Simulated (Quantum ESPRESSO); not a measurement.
# NaI (Fm-3m): potentials for phonons

Wanted: the same phonon run on NaI (Fm-3m) at several levels.

Main program and level: Quantum ESPRESSO 7.5; DFT LDA, scalar-relativistic, plane waves, PseudoDojo norm-conserving pseudopotentials.

## Step 1: Set-up

It takes space group Fm-3m (No. 225, cubic). Conventional cell: a = 6.473 Å, b = 6.473 Å, c = 6.473 Å, α = 90.00°, β = 90.00°, γ = 90.00°. Nearest to Na lie 6 I at 3.24 Å. Nearest to I lie 6 Na at 3.24 Å. Farther neighbours and most contacts between anions are not listed.

Structure file:

```cif
data_structure
_symmetry_space_group_name_H-M 'P 1'
_symmetry_Int_Tables_number 1
_cell_length_a 4.5770
_cell_length_b 4.5770
_cell_length_c 4.5770
_cell_angle_alpha 60.000
_cell_angle_beta 60.000
_cell_angle_gamma 60.000
_cell_volume 67.80
loop_
_atom_site_label
_atom_site_type_symbol
_atom_site_fract_x
_atom_site_fract_y
_atom_site_fract_z
_atom_site_occupancy
Na1 Na 0.00000 0.00000 0.00000 1
I2 I 0.50000 0.50000 0.50000 1
```

## Step 2: A first look

A cheap run with smearing and empty bands tells whether the crystal has a gap, which decides between fixed occupations and smearing later on.

File probe.in:

```
 &control
    calculation='scf',
    prefix='x',
    outdir='./tmp',
    pseudo_dir='./pseudo',
    tprnfor=.true.,
    tstress=.true.,
    verbosity='high',
 /
 &system
    ibrav=0,
    nat=2,
    ntyp=2,
    ecutwfc=88.0,
    occupations='smearing',
    smearing='gaussian',
    degauss=0.01,
 /
 &electrons
    conv_thr=1.0d-07,
    mixing_beta=0.7,
    electron_maxstep=100,
 /
ATOMIC_SPECIES
 Na     22.9898  Na.upf
 I     126.9045  I.upf
CELL_PARAMETERS angstrom
    -3.236400000    0.000000000    3.236400000
     0.000000000    3.236400000    3.236400000
    -3.236400000    3.236400000    0.000000000
ATOMIC_POSITIONS crystal
 Na     0.000000000   0.000000000   0.000000000
 I      0.500000000   0.500000000   0.500000000
K_POINTS automatic
 6 6 6 0 0 0
```

Started as:

```bash
OMP_NUM_THREADS=1 mpirun -n 4 pw.x -nk 4 -in probe.in > probe.out
```

Log:

```text
[banners, grids, parts of the stress and lines that vanish by symmetry left out]
Program PWSCF v.7.5
     Message from routine setup:
     using ibrav=0 with symmetry is DISCOURAGED, use correct ibrav instead
[...]
kinetic-energy cutoff     =      88.0000  Ry
     charge density cutoff     =     352.0000  Ry
     scf convergence threshold =      1.0E-07
[...]
Exchange-correlation= SLA  PW   NOGX NOGC
                           (   1   4   0   0   0   0   0)
[...]
48 Sym. Ops., with inversion, found
[...]
(     0          1          0      )
                  (     0          0          1      )
[...]
(  0.0000000  1.0000000  0.0000000 )
                  ( -0.0000000 -0.0000000  1.0000000 )
[...]
(     1          0         -1      )
                  (     0          0         -1      )
[...]
( -0.0000000 -1.0000000 -0.0000000 )
[...]
(     0          1         -1      )
                  (     0          1          0      )
[...]
( -1.0000000  0.0000000  0.0000000 )
                  (  0.0000000  1.0000000 -0.0000000 )
[...]
number of k points=    16  Gaussian smearing, width (Ry)=  0.0100
[...]
End of self-consistent calculation
[...]
the Fermi energy is     4.0231 ev
!    total energy              =    -117.44288913 Ry
[...]
convergence has been achieved in   5 iterations
[...]
atom    1 type  1   force =    -0.00000000   -0.00000000    0.00000000
     atom    2 type  2   force =     0.00000000    0.00000000    0.00000000
[...]
Total force =     0.000000     Total SCF correction =     0.000000
[...]
total   stress  (Ry/bohr**3)                   (kbar)     P=      -16.29
[...]
XML data file, charge density, pseudopotentials, collected wavefunctions

   JOB DONE.
```

Elapsed: 7.2 s, on 4 MPI ranks of Intel Xeon at 2.70GHz, shared host; 23 s of CPU time.

Numbers from this step:

| Property | Result |
| --- | --- |
| volume per atom | 33.90 Å³ |
| pressure | -1.629 GPa |
| gap on the k-mesh | 3.329 eV |

A gap of 3.3 eV opens on this mesh, so the crystal is taken as an insulator; the start stands at -1.6 GPa.

## Step 3: Relaxation

The harmonic expansion starts where the forces on the atoms vanish, and stress shifts the frequencies, so cell and atoms are relaxed with tight thresholds.

File relax.in:

```
 &control
    calculation='vc-relax',
    prefix='x',
    outdir='./tmp',
    pseudo_dir='./pseudo',
    tprnfor=.true.,
    tstress=.true.,
    forc_conv_thr=2.0d-05,
    etot_conv_thr=1.0d-07,
    nstep=40,
 /
 &system
    ibrav=0,
    nat=2,
    ntyp=2,
    ecutwfc=88.0,
    occupations='fixed',
    nbnd=10,
 /
 &electrons
    conv_thr=1.0d-11,
    mixing_beta=0.7,
    electron_maxstep=100,
 /
 &ions
 /
 &cell
    press_conv_thr=0.2,
 /
ATOMIC_SPECIES
 Na     22.9898  Na.upf
 I     126.9045  I.upf
CELL_PARAMETERS angstrom
    -3.236400000    0.000000000    3.236400000
     0.000000000    3.236400000    3.236400000
    -3.236400000    3.236400000    0.000000000
ATOMIC_POSITIONS crystal
 Na     0.000000000   0.000000000   0.000000000
 I      0.500000000   0.500000000   0.500000000
K_POINTS automatic
 8 8 8 0 0 0
```

Started as:

```bash
OMP_NUM_THREADS=1 mpirun -n 4 pw.x -nk 4 -in relax.in > relax.out
```

Log:

```text
[banners, grids, parts of the stress and lines that vanish by symmetry left out]
[banner, memory and clock lines left out]
Program PWSCF v.7.5

[...]
kinetic-energy cutoff     =      88.0000  Ry
     charge density cutoff     =     352.0000  Ry
     scf convergence threshold =      1.0E-11
[...]
energy convergence thresh.=      1.0E-07
     force convergence thresh. =      2.0E-05
     press convergence thresh. =      2.0E-01
     Exchange-correlation= SLA  PW   NOGX NOGC
                           (   1   4   0   0   0   0   0)
[...]
48 Sym. Ops., with inversion, found
[...]
number of k points=    29
[...]
End of self-consistent calculation
[...]
highest occupied, lowest unoccupied level (ev):     1.5404    4.8699
!    total energy              =    -117.44290246 Ry
[...]
convergence has been achieved in  10 iterations
[...]
atom    1 type  1   force =     0.00000000    0.00000000    0.00000000
     atom    2 type  2   force =     0.00000000    0.00000000    0.00000000
     Total force =     0.000000     Total SCF correction =     0.000000
[...]
total   stress  (Ry/bohr**3)                   (kbar)     P=      -16.19
[...]
number of bfgs steps    =   0
[...]
CELL_PARAMETERS (angstrom)
[...]
ATOMIC_POSITIONS (crystal)
Na               0.0000000000        0.0000000000        0.0000000000
I                0.5000000000        0.5000000000        0.5000000000
[...]
New effective cutoffs (rho, wfc):  353.41   88.48
[...]
End of self-consistent calculation
[...]
highest occupied, lowest unoccupied level (ev):     1.6061    4.9570
!    total energy              =    -117.44330367 Ry
[...]
convergence has been achieved in   7 iterations
[...]
atom    1 type  1   force =    -0.00000000   -0.00000000   -0.00000000
     atom    2 type  2   force =     0.00000000    0.00000000    0.00000000
     Total force =     0.000000     Total SCF correction =     0.000000
[...]
total   stress  (Ry/bohr**3)                   (kbar)     P=      -15.14
[...]
number of bfgs steps    =   1
[...]
WARNING: bfgs curvature condition failed, Theta= 0.860
[...]
CELL_PARAMETERS (angstrom)
[...]
ATOMIC_POSITIONS (crystal)
Na               0.0000000000       -0.0000000000        0.0000000000
I                0.5000000000        0.5000000000        0.5000000000
[...]
New effective cutoffs (rho, wfc):  356.35   89.22
[...]
End of self-consistent calculation
[...]
highest occupied, lowest unoccupied level (ev):     1.7062    5.0902
!    total energy              =    -117.44384959 Ry
[...]
convergence has been achieved in   8 iterations
[...]
atom    1 type  1   force =     0.00000000    0.00000000    0.00000000
     atom    2 type  2   force =     0.00000000   -0.00000000    0.00000000
     Total force =     0.000000     Total SCF correction =     0.000000
[...]
total   stress  (Ry/bohr**3)                   (kbar)     P=      -13.46
[...]
number of bfgs steps    =   2
[...]
CELL_PARAMETERS (angstrom)
[...]
ATOMIC_POSITIONS (crystal)
[...]
New effective cutoffs (rho, wfc):  360.84   90.34
[...]
End of self-consistent calculation
[...]
Total force =     0.000000     Total SCF correction =     0.000000
[...]
total   stress  (Ry/bohr**3)                   (kbar)     P=       -6.03
[...]
number of bfgs steps    =   4
[...]
CELL_PARAMETERS (angstrom)
[...]
ATOMIC_POSITIONS (crystal)
[...]
New effective cutoffs (rho, wfc):  376.48   94.26
[...]
highest occupied, lowest unoccupied level (ev):     2.4115    6.0358
!    total energy              =    -117.44551563 Ry
[...]
convergence has been achieved in   8 iterations
[...]
atom    1 type  1   force =    -0.00000000   -0.00000000    0.00000000
     atom    2 type  2   force =    -0.00000000    0.00000000   -0.00000000
     Total force =     0.000000     Total SCF correction =     0.000000
[...]
total   stress  (Ry/bohr**3)                   (kbar)     P=        0.82
[...]
number of bfgs steps    =   5
[...]
CELL_PARAMETERS (angstrom)
[...]
ATOMIC_POSITIONS (crystal)
[...]
New effective cutoffs (rho, wfc):  375.43   94.00
[...]
highest occupied, lowest unoccupied level (ev):     2.3740    5.9852
!    total energy              =    -117.44552014 Ry
[...]
convergence has been achieved in   7 iterations
[...]
atom    1 type  1   force =     0.00000000    0.00000000    0.00000000
     atom    2 type  2   force =    -0.00000000   -0.00000000   -0.00000000
     Total force =     0.000000     Total SCF correction =     0.000000
[...]
total   stress  (Ry/bohr**3)                   (kbar)     P=       -0.05
[...]
number of bfgs steps    =   6
[...]
CELL_PARAMETERS (angstrom)
[...]
ATOMIC_POSITIONS (crystal)
[...]
New effective cutoffs (rho, wfc):  375.49   94.01
[...]
End of self-consistent calculation
[...]
highest occupied, lowest unoccupied level (ev):     2.3761    5.9881
!    total energy              =    -117.44552015 Ry
[...]
convergence has been achieved in   4 iterations
[...]
atom    1 type  1   force =    -0.00000000   -0.00000000   -0.00000000
     atom    2 type  2   force =     0.00000000    0.00000000    0.00000000
     Total force =     0.000000     Total SCF correction =     0.000000
[...]
total   stress  (Ry/bohr**3)                   (kbar)     P=       -0.00
[...]
bfgs converged in   8 scf cycles and   7 bfgs steps
[...]
End of BFGS Geometry Optimization
     Final enthalpy           =    -117.4455201530 Ry
     File ./tmp/x.bfgs deleted, as requested
[...]
CELL_PARAMETERS (angstrom)
[...]
ATOMIC_POSITIONS (crystal)
Na               0.0000000000        0.0000000000       -0.0000000000
I                0.5000000000        0.5000000000        0.5000000000
[...]
Final scf calculation at the relaxed structure.
[...]
kinetic-energy cutoff     =      88.0000  Ry
     charge density cutoff     =     352.0000  Ry
     scf convergence threshold =      1.0E-13
[...]
press convergence thresh. =      2.0E-01
     Exchange-correlation= SLA  PW   NOGX NOGC
                           (   1   4   0   0   0   0   0)
[...]
48 Sym. Ops., with inversion, found
[...]
number of k points=    29
[...]
c_bands:  1 eigenvalues not converged
     c_bands:  1 eigenvalues not converged
     c_bands:  1 eigenvalues not converged
     c_bands:  1 eigenvalues not converged
[...]
End of self-consistent calculation
[...]
highest occupied, lowest unoccupied level (ev):     2.3761    5.9881
!    total energy              =    -117.44550307 Ry
[...]
convergence has been achieved in  10 iterations
[...]
atom    1 type  1   force =     0.00000000    0.00000000   -0.00000000
     atom    2 type  2   force =     0.00000000    0.00000000    0.00000000
     Total force =     0.000000     Total SCF correction =     0.000000
[...]
total   stress  (Ry/bohr**3)                   (kbar)     P=        0.01
[...]
XML data file, charge density, pseudopotentials, collected wavefunctions
```

It took 1.7 min on 4 MPI ranks.

Step by step:

```csv
step,energy less that of the first step (eV),largest force (eV/Å),pressure (GPa),volume (Å³)
1,0.0000,0.0000,-1.62,67.80
2,-0.0055,0.0000,-1.51,67.24
3,-0.0129,0.0000,-1.35,66.41
4,-0.0222,0.0000,-1.07,65.17
5,-0.0318,0.0000,-0.60,63.35
6,-0.0356,0.0000,0.08,61.16
7,-0.0356,0.0000,-0.01,61.41
8,-0.0356,0.0000,0.00,61.40
9,-0.0354,0.0000,0.00,61.40
```

```csv
"conventional cell, symmetrised",before,after,change
a (Å),6.473,6.262,-3.3 %
b (Å),6.473,6.262,-3.3 %
c (Å),6.473,6.262,-3.3 %
volume (Å³/atom),33.90,30.70,-9.4 %
```

Final coordinates:

```
Na I
1.0
    -3.13115    0.00000    3.13115
     0.00000    3.13115    3.13115
    -3.13115    3.13115    0.00000
Na I
1 1
Cartesian
  0.0000 0.0000 0.0000
  -3.1311 3.1311 3.1311
```

The last row of the table of steps is pw.x's closing run on a basis chosen anew for the final cell, so its energy can jump.

This step gave:

```
volume per atom   : 30.70 Å³
pressure          : 0.001 GPa
gap on the k-mesh : 3.612 eV
```

The volume changes by -9.4 % from the cell with which this run began.

## Step 4: Ground state

Perturbation theory inherits every error of the wavefunctions, so the threshold is set near the limit of the arithmetic. With a gap, occupations are fixed, which also allows the response to an electric field.

File scf.in:

```
 &control
    calculation='scf',
    prefix='x',
    outdir='./tmp',
    pseudo_dir='./pseudo',
    tprnfor=.true.,
    tstress=.true.,
 /
 &system
    ibrav=0,
    nat=2,
    ntyp=2,
    ecutwfc=88.0,
    occupations='fixed',
    nbnd=10,
 /
 &electrons
    conv_thr=1.0d-12,
    mixing_beta=0.7,
    electron_maxstep=100,
 /
ATOMIC_SPECIES
 Na     22.9898  Na.upf
 I     126.9045  I.upf
CELL_PARAMETERS angstrom
    -3.131149700    0.000000000    3.131149700
     0.000000000    3.131149700    3.131149700
    -3.131149700    3.131149700    0.000000000
ATOMIC_POSITIONS crystal
 Na     0.000000000   0.000000000   0.000000000
 I      0.500000000   0.500000000   0.500000000
K_POINTS automatic
 8 8 8 0 0 0
```

Started as:

```bash
OMP_NUM_THREADS=1 mpirun -n 4 pw.x -nk 4 -in scf.in > scf.out
```

Log:

```text
[banners, grids, parts of the stress and lines that vanish by symmetry left out]
[banner, memory and clock lines left out]
Program PWSCF v.7.5

[...]
kinetic-energy cutoff     =      88.0000  Ry
     charge density cutoff     =     352.0000  Ry
     scf convergence threshold =      1.0E-12
[...]
Exchange-correlation= SLA  PW   NOGX NOGC
                           (   1   4   0   0   0   0   0)
[...]
48 Sym. Ops., with inversion, found
[...]
number of k points=    29
[...]
End of self-consistent calculation
[...]
highest occupied, lowest unoccupied level (ev):     2.3761    5.9881
!    total energy              =    -117.44550307 Ry
[...]
convergence has been achieved in  10 iterations
[...]
atom    1 type  1   force =     0.00000000    0.00000000    0.00000000
     atom    2 type  2   force =    -0.00000000   -0.00000000   -0.00000000
     Total force =     0.000000     Total SCF correction =     0.000000
[...]
total   stress  (Ry/bohr**3)                   (kbar)     P=        0.01
[...]
XML data file, charge density, pseudopotentials, collected wavefunctions
```

Elapsed: 14 s, on 4 MPI ranks.

The cell stands at 0.001 GPa, close enough for phonons.

(Part 1 of 3 ends here.)

[Host names and launcher messages were left out of these logs when they were recorded.]

[Logs are printed without paths, hosts, clocks, repeated set-up lines and the standing remarks that a program may print on its own settings, such as how far it seeks lower states.]

[Hosts, paths, dates, database ids (printed as entryN), source tags and the programs' standing remarks are cut or masked in the printed files.]
